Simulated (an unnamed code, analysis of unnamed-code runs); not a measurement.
# MgS (Fm-3m): V_S (F centre), q = +1, part 2 of 2

How does the lattice of MgS (Fm-3m) respond to V_S (F centre) at charge +1, and which states lie at the filling edge? The model is a cell of 128 host atoms with 1 S taken out.

unnamed code; plane-wave PAW DFT, PBEsol; relaxation and single points of a defect supercell at fixed charge in a uniform background.

So far: Set-up; Relaxation, PBEsol.

### 3. Single point on the relaxed structure

Level of this step: plane-wave PAW DFT, PBEsol; single point of a charged defect supercell on the structure relaxed with PBEsol (unnamed code).

Defect states can disperse in a cell of this size, so the energy is taken again at a 2×2×2 shifted mesh, on the relaxed structure. This run also reports how far each state near the gap is spread, and the spin density at the nuclei.

The sampling is now a 2×2×2 shifted mesh.

File qp1_M1.point/input.yaml:

```yaml
crystal:
  checkpoint: "../qp1_M1.relax_smeared.run"
  host: checkpoint
total_charge: 1
basis:
  ecutwfc: 420
  xc_grid: 2
hamiltonian:
  xc: pbesol
kpoints:
  mp_grid: { grid: [2, 2, 2], shift: [0.5, 0.5, 0.5] }
magnetization:
  spin_polarized: true
  initial_magnetization: 1
  spin_locking: { lock_magnetization: hard }
scf:
  occupations: { method: fermi_dirac, width: 0.01 }
  max_iter: 80
output:
  forces: true
  eigenvalues: true
  charged_corrections:
    epsilon: 5.53
    static_epsilon: 14.81
    defect_position: [0.375, 0.625, 0.375]
  eigenstates: { localisation: true }
  populations: true
  efg: {}
  band_densities: [{ bands: [v1, v1] }, { bands: [c1, c1] }]
  write_density: true
  write_potential: true
  volumetric_format: npy
  elf: true
checkpoint:
  read: "../qp1_M1.relax_smeared.run"
  write: "../qp1_M1.point.run"
  compress: false
  write_wavefunctions: false
  write_every: 100000
```

On the command line:

```console
$ dft run input.yaml --threads 4 --pin off --max-ram 18841MiB --backend cpu --events-out ev --progress --plain --runs-dir out
```

Numbers of over 12 decimals in the logs are rounded to 6 here.

What it wrote:

```text
[...]
Warning: at least one further symmetry operation maps every atom of the structure, as the run holds it, onto an atom to within 2.79e-5 (fractional), and is not used: no operation is sought that the atoms, as the run holds them, miss by more than 2.00e-5, [...]
crystal.checkpoint: the structure is that of <dir>, a `relax` run, at its step 5: its result, under pbesol at a charge of 1 e; 127 atoms read, 0 with a starting moment; crystal.structure_sha256 for this input is
[...]
Crystal: 127 atoms, lattice volume = 2226.421 Å³
Basis set: ecut = 420 eV, 43599 PW (Γ), exchange–correlation on 200×200×200 points (8 copies of the dense FFT grid, shifted against one another)
Bands: 636, of which v1, the nominal top of the filled ones, is band 509 counted from 1 (508 counted from 0)
Symmetry: 1 space group operations
[...]
k-points: 4 of 8 (time reversal used)
[...]
Starting moments: Σ|m| = 1 μB on 127 of 127 sites; this step starts from the density that it was given
[...]
SCF iter   6: F=-178313.878917 eV  HF=-178313.878917 eV  |F-HF|=3.91e-8  |Δ(HF+E_count)|=   3.88e-7  Δρ=7.66e-7 (↑6.61e-7 ↓7.66e-7)  dr2=9.14e-8  dr2_m=4.09e-10  M=1.000 μB ∫|m|=1.037 μB  ethr=9.83e-12  ⟨swp⟩=22.6  Hψ=41770  notcnv=0
SCF 1 converged in 6 iterations: F = -178313.878917 eV  dr2 = 9.14e-8
[...]
SCF converged after 6 iterations
Stability checked in part: among states of this total moment the steps that led to this state did not find it unstable. No probe was made; neither looks for a lower state of another moment (fixed_total_moment; see scf.lower_state_search)
Magnetization: 1.0000 μB (509.0000 up, 508.0000 down)
Absolute magnetization: 1.0366 μB (∫|ρ↑−ρ↓|, with the PAW one-centre terms)
[...]
Per-site moments (μB) at R_I (Å): [(-6.527910739104722e-6, 1.062799), (5.651047204303173e-5, 1.065356), (0.000885433, 1.065214), [... 124 left out ...]
Free energy (F): -178313.878917 eV
[...]
Internal energy: -178313.878917 eV  (E = F + TS)
E sigma→0 (E₀):  -178313.878917 eV
Fermi energy:    8.325941 (↑ 8.645320, ↓ 7.513584) eV
[...]
--- Forces (eV/Å), atoms counted from 1 ---
  atom   1  Mg    -0.00069584     0.00068194     0.00026557
  atom   2  S      0.00001823    -0.00376138     0.00023678
  [... 41 atoms left out ...]
  atom  44  S     -0.01119784     0.00006817    -0.01133296
  [... 5 atoms left out ...]
  atom  50  S     -0.01179199    -0.01163040    -0.00037206
  [... 1 atom left out ...]
  atom  52  Mg    -0.00038666    -0.00009030     0.04354293
  [... 5 atoms left out ...]
  atom  58  Mg    -0.00003570     0.04418214    -0.00050090
  [... 1 atom left out ...]
  atom  60  Mg    -0.04433715     0.00022541     0.00017074
  [... 14 atoms left out ...]
  atom  75  S     -0.01183340     0.01183097    -0.00023497
  [... 5 atoms left out ...]
  atom  81  S     -0.01221437     0.00007812     0.01192036
  atom  82  Mg     0.04472216    -0.00002927     0.00018968
  [... 1 atom left out ...]
  atom  84  Mg    -0.00049429    -0.04480797     0.00064440
  [... 5 atoms left out ...]
  atom  90  Mg    -0.00003876     0.00024809    -0.04533780
  [... 37 atoms left out ...]
  max |Σ_I F_I| component: 3.13e-7 eV/Å
--- PAW observables at the nuclei: V_zz in 10²¹ V/m², potentials from the cell's mean, atoms counted from 1 ---
  [... 86 lines on atoms farther from the defect left out ...]
  atom  44  S  V_zz =    +1.272174   η = 0.5892   by run symmetry: allowed
            electrostatic potential = -1633.223078 V   contact ρ = 19697.176472 e/Å³   contact ρ_s (e/Å³): all electrons +0.092133, valence +0.094497
  [... 10 lines on atoms farther from the defect left out ...]
  atom  50  S  V_zz =    +1.271713   η = 0.5906   by run symmetry: allowed
[...]
atom  52  Mg V_zz =    +0.889503   η = 0.0019   by run symmetry: allowed
[...]
atom  58  Mg V_zz =    +0.889722   η = 0.0020   by run symmetry: allowed
[...]
atom  60  Mg V_zz =    +0.889346   η = 0.0014   by run symmetry: allowed
[...]
atom  75  S  V_zz =    +1.261658   η = 0.6023   by run symmetry: allowed
[...]
atom  81  S  V_zz =    +1.261119   η = 0.6039   by run symmetry: allowed
[...]
atom  82  Mg V_zz =    +0.889663   η = 0.0017   by run symmetry: allowed
[...]
atom  84  Mg V_zz =    +0.889308   η = 0.0018   by run symmetry: allowed
[...]
atom  90  Mg V_zz =    +0.889687   η = 0.0014   by run symmetry: allowed
[...]
--- Charged-cell corrections in eV (Makov–Payne, q = +1.000 e, ε = 5.530 of the electrons, 14.810 with the ions) ---
[...]
E_corr1          = +0.287983  (monopole, q²α_M/2εL)
  F Makov-Payne    = n/a  (the rows are of the electrons' constant alone; dft place-levels tells what screens the charge)
[...]
--- Band table (eV; the first three rows and the last of 8) ---
[...]
[... further k-points left out ...]
--- Löwdin populations: 127 sites ---
  site symbol       q [e]    m [muB]
     0     Mg      8.5580     0.0001
     1      S      7.2804     0.0001
  [... 41 atoms left out ...]
    43      S      7.2747     0.0115
  [... 5 atoms left out ...]
    49      S      7.2747     0.0115
  [... 1 atom left out ...]
    51     Mg      8.6184     0.0646
  [... 5 atoms left out ...]
    57     Mg      8.6183     0.0644
  [... 1 atom left out ...]
    59     Mg      8.6184     0.0645
  [... 14 atoms left out ...]
    74      S      7.2747     0.0116
  [... 5 atoms left out ...]
    80      S      7.2747     0.0116
    81     Mg      8.6183     0.0644
  [... 1 atom left out ...]
    83     Mg      8.6183     0.0644
  [... 5 atoms left out ...]
    89     Mg      8.6182     0.0643
  [... 37 atoms left out ...]
  spilling = 0.009951 (of n_electrons = 1017.000000)
--- Band densities, each state counted as filled ---
  window                                       electrons  max residual (eV)  cut levels
  bands: [v1, v1]                    1.000000 + 1.000000             7.4e-5           0
  bands: [c1, c1]                    1.000000 + 1.000000             3.6e-4           2
```

It took 28 min on 4 threads of Arm Neoverse V1, shared host; peak memory 12 GiB; 1.8 h of CPU time.

In the SCF lines HF is the Harris–Foulkes energy and dr2 the Hartree energy of the density residual, in eV; the loop may stop once dr2 is under the threshold and the program's other checks hold. Hψ counts applications of the Hamiltonian.

Under PBEsol at a 2×2×2 shifted mesh the largest force component on this structure is 0.05 eV/Å.

States next to the filling edge at the first k-point, on the run's own zero (eigenstates.tsv). The participation number counts the atoms that a state is spread over, of 127; bands count from 0.

```
spin  band  energy (eV)  occupation  participation  largest share on  share
down   502        6.075        1.00           62.3               S10   0.04
down   503        6.101        1.00           68.8                S6   0.02
down   504        6.160        1.00           70.8              S119   0.03
down   505        6.160        1.00           70.8               S40   0.03
down   506        6.342        1.00           72.0              S103   0.02
down   507        6.342        1.00           72.0              S103   0.02
down   508        8.678        0.00           20.5              Mg52   0.08
down   509        9.334        0.00           86.5              Mg43   0.02
down   510        9.334        0.00           86.5              Mg19   0.02
down   511        9.445        0.00           56.0              Mg13   0.03
down   512       10.193        0.00           80.0               Mg9   0.03
  up   503        6.099        1.00           68.7                S6   0.02
  up   504        6.157        1.00           70.2              S119   0.03
  up   505        6.157        1.00           70.2               S40   0.03
  up   506        6.340        1.00           71.5              S103   0.02
  up   507        6.340        1.00           71.5              S103   0.02
  up   508        7.843        1.00           15.5              Mg52   0.10
  up   509        9.324        0.00           87.5              Mg43   0.02
  up   510        9.324        0.00           87.5              Mg19   0.02
  up   511        9.384        0.00           54.6              Mg13   0.03
  up   512       10.102        0.00           50.5              Mg60   0.04
  up   513       10.174        0.00           73.7              Mg52   0.04
```

Under PBEsol at the first k-point of a 2×2×2 shifted mesh, the highest filled state is spin up, spread over 15 of 127 atoms, and the lowest empty one, 0.84 eV above it, is spin down, spread over 21 of 127 atoms.

Valence electrons by atom (Löwdin), nearest atoms first, with the excess over far atoms of the same element, which can also hold differences between inequivalent host sites (the log counts sites from 0):

```
atom  distance from the centre (Å)  electrons  excess
Mg82                          2.70      8.618   0.059
Mg52                          2.70      8.618   0.059
Mg84                          2.70      8.618   0.059
Mg58                          2.70      8.618   0.059
Mg90                          2.70      8.618   0.059
Mg60                          2.70      8.618   0.059
 S75                          3.62      7.275  -0.006
 S44                          3.62      7.275  -0.006
```

The atoms' spheres hold 0.24 of the 1 μB, none over 0.02 μB.

Isotropic hyperfine couplings from the contact spin densities (Fermi contact term with core polarisation, no dipolar part), the largest:

```
atom  isotope  distance from the centre (Å)  contact spin density (e/Å³)  A (MHz)
Mg52     25Mg                          2.70                        0.207     -8.4
Mg60     25Mg                          2.70                        0.207     -8.4
Mg58     25Mg                          2.70                        0.206     -8.4
Mg84     25Mg                          2.70                        0.206     -8.4
Mg82     25Mg                          2.70                        0.206     -8.4
Mg90     25Mg                          2.70                        0.206     -8.3
 S20      33S                          3.62                       0.0922      4.7
 S44      33S                          3.62                       0.0921      4.7
 S53      33S                          3.62                       0.0921      4.7
 S50      33S                          3.62                       0.0920      4.7
```

Spin density in the ac plane at fractional y = 0.625, through the centre, with atoms of S within 0.45 Å of it.

Ten even steps from '0' (-0.04 × 1e-2 e/Å³) to '9' (3.72 × 1e-2 e/Å³), each cell a mean:
```
00000000000000000000000000000000000000000
00000000000000000000000000000000000000000
00000000000000000000000000000000000000000
00000000000000000000000000000000000000000
00000000000000000000000000000000000000000
00000000000000000000000000000000000000000
00000000000000000000000000000000000000000
00111000000000111000000000000000000000000
00000000000000000000000000000000000000000
00000010000000000000000000000000000000000
00000000000000000000000000000000000000000
00000000011233210000000000000000000000000
00000000023566654210000000000000000000000
00000000024678887642000000000000000000000
00110010013578999874200010011000000000000
00011000001357899986420001001100000000000
00000000000124678876421000000000000000000
00000000000001234554321000000000000000000
00000000000000001122100000000000000000000
00000000000000000000000000000000000000000
00000000000000000000000010000000000000000
00000000000000110000000000011000000000000
00000000000000011000000000011100000000000
00000000000000000000000000000000000000000
```
Columns run along a (14.7 Å), rows up along c (14.7 Å). Atoms in or near the plane, at fractional coordinates: S at (0.13, 0.13), S at (0.13, 0.38), S at (0.13, 0.62), S at (0.13, 0.87), S at (0.37, 0.13), S at (0.37, 0.62), S at (0.37, 0.88), S at (0.62, 0.13), S at (0.62, 0.38), S at (0.62, 0.62), S at (0.62, 0.88), S at (0.87, 0.13), S at (0.87, 0.38), S at (0.88, 0.62) and more.

Electrostatic potential energy in the ac plane at fractional y = 0.625, through the centre, with atoms of S within 0.45 Å of it. With pseudopotentials it is smooth inside the atoms' cores, unlike the true potential.

Ten even steps from '0' (-29 eV) to '9' (10 eV), each cell a mean:
```
99999999999999999999999999999999999999999
99743589999985347999998533689999963358999
99710115999982010489998401038999960112799
99962002799997310169999841005999995100389
99999756899999976689999998667999999866789
99999999999999999999999999999999999999999
99999999999999999999999999999999999999999
99853589999985357999998533699999963358999
99720115999982011489998401038999960112699
99972001799997200169999841005999995100389
99999756899999975589999998667999999866789
99999999999999999999999999999999999999999
99999999999999999999999999999999999999999
99743479999999999999998534799999963358999
99720115999999999999998301038999960112799
99972101799999999999999831005999995100389
99999766899999999999999998668999999866789
99999999999999999999999999999999999999999
99999999999999999999999999999999999999999
99743579999984236999998523689999963358999
99710115999983010389998301038999950112799
99962002799998310169999841005999995100389
99999766899999986689999998668999999866799
99999999999999999999999999999999999999999
```
Columns run along a (14.7 Å; values clipped at the 3rd and 97th percentile), rows up along c (14.7 Å). Atoms in or near the plane, at fractional coordinates: S at (0.13, 0.13), S at (0.13, 0.38), S at (0.13, 0.62), S at (0.13, 0.87), S at (0.37, 0.13), S at (0.37, 0.62), S at (0.37, 0.88), S at (0.62, 0.13), S at (0.62, 0.38), S at (0.62, 0.62), S at (0.62, 0.88), S at (0.87, 0.13), S at (0.87, 0.38), S at (0.88, 0.62) and more.

ELF of down spins in the ac plane at fractional y = 0.625, through the centre, with atoms of S within 0.45 Å of it. It is the smooth field of the valence electrons, not physical close to the nuclei.

Values, 13 rows by 16 columns, each cell a mean:
```
0.50 0.73 0.49 0.14 0.50 0.74 0.50 0.14 0.52 0.73 0.50 0.14 0.52 0.73 0.49 0.14
0.44 0.64 0.53 0.55 0.44 0.64 0.53 0.55 0.44 0.64 0.53 0.55 0.44 0.64 0.53 0.55
0.15 0.46 0.73 0.65 0.15 0.46 0.74 0.65 0.15 0.45 0.73 0.64 0.15 0.45 0.73 0.66
0.35 0.55 0.35 0.15 0.38 0.54 0.33 0.14 0.39 0.57 0.35 0.14 0.39 0.57 0.35 0.15
0.50 0.69 0.60 0.43 0.52 0.66 0.61 0.42 0.53 0.66 0.60 0.43 0.52 0.66 0.60 0.44
0.19 0.61 0.70 0.75 0.26 0.67 0.71 0.71 0.19 0.61 0.72 0.70 0.19 0.61 0.72 0.71
0.26 0.40 0.34 0.40 0.19 0.16 0.40 0.27 0.28 0.40 0.32 0.24 0.27 0.40 0.32 0.24
0.53 0.73 0.66 0.44 0.08 0.01 0.02 0.14 0.69 0.70 0.67 0.28 0.58 0.71 0.67 0.32
0.24 0.67 0.61 0.77 0.23 0.02 0.01 0.05 0.38 0.68 0.64 0.66 0.26 0.68 0.62 0.70
0.18 0.29 0.42 0.37 0.20 0.36 0.18 0.12 0.34 0.33 0.42 0.36 0.18 0.30 0.42 0.37
0.57 0.77 0.64 0.21 0.57 0.77 0.70 0.26 0.66 0.75 0.63 0.21 0.57 0.77 0.63 0.20
0.34 0.67 0.54 0.64 0.34 0.67 0.55 0.65 0.35 0.65 0.57 0.62 0.35 0.67 0.54 0.64
0.14 0.31 0.59 0.52 0.14 0.29 0.56 0.51 0.14 0.31 0.58 0.48 0.13 0.32 0.59 0.53
```
Columns run along a (14.7 Å), rows up along c (14.7 Å). Atoms in or near the plane, at fractional coordinates: S at (0.13, 0.13), S at (0.13, 0.38), S at (0.13, 0.62), S at (0.13, 0.87), S at (0.37, 0.13), S at (0.37, 0.62), S at (0.37, 0.88), S at (0.62, 0.13), S at (0.62, 0.38), S at (0.62, 0.62), S at (0.62, 0.88), S at (0.87, 0.13), S at (0.87, 0.38), S at (0.88, 0.62) and more.

### 4. Outcome

| Item | Value |
| --- | --- |
| charge | +1 |
| total moment | 1.00 μB, locked in the input |
| energy gained in the first finished relaxation of this state as set up | 1.39 eV, from the randomly displaced start |
| largest displacement from the ideal sites | 0.11 Å |
| atoms nearest to the centre | Mg 2.70, Mg 2.70, Mg 2.70, Mg 2.70, Mg 2.70, Mg 2.70 Å |
| highest filled state at the first k-point | spin up, spread over 15 of 127 atoms |
| lowest empty state at the first k-point | 0.84 eV above it, spin down, spread over 21 of 127 atoms |
| largest contact hyperfine coupling | -8.4 MHz (25Mg, Mg52) |

What this shows: At charge +1 the cell relaxes by 1.39 eV from its start (a figure that depends in part on that start) in its first finished relaxation; after the last one (PBEsol) atoms stand up to 0.11 Å from the ideal sites; at the first k-point the highest filled state is spread over 15 of 127 atoms and the lowest empty one lies 0.84 eV above it. place-levels (PBEsol) holds charge +1 at 1 μB. The energy fell by 1.388 eV from the randomly displaced start; against the sites as typed, Mg90 ends farthest off, by 0.11 Å. Against a neutral run at the same places, place-levels reads the difference in charge as narrow (1.22 Å where it is widest against the cell, wide from 2.07 Å); the carrier so read can be that of either run. Limits: PBEsol makes the gap too small and tends to spread out bound carriers.

[Logs are printed without paths, hosts, clocks, repeated set-up lines and the standing remarks that a program may print on its own settings, such as how far it seeks lower states.]

[Hosts, paths, dates, database ids (printed as entryN), source tags and the programs' standing remarks are cut or masked in the printed files.]

[A defect's name tells the site on which it was built; relaxed atoms can leave that site.]

[For some hosts the program warned that the k-mesh of the response run may be too coarse for force constants and the static dielectric constant; such warnings are not shown here.]
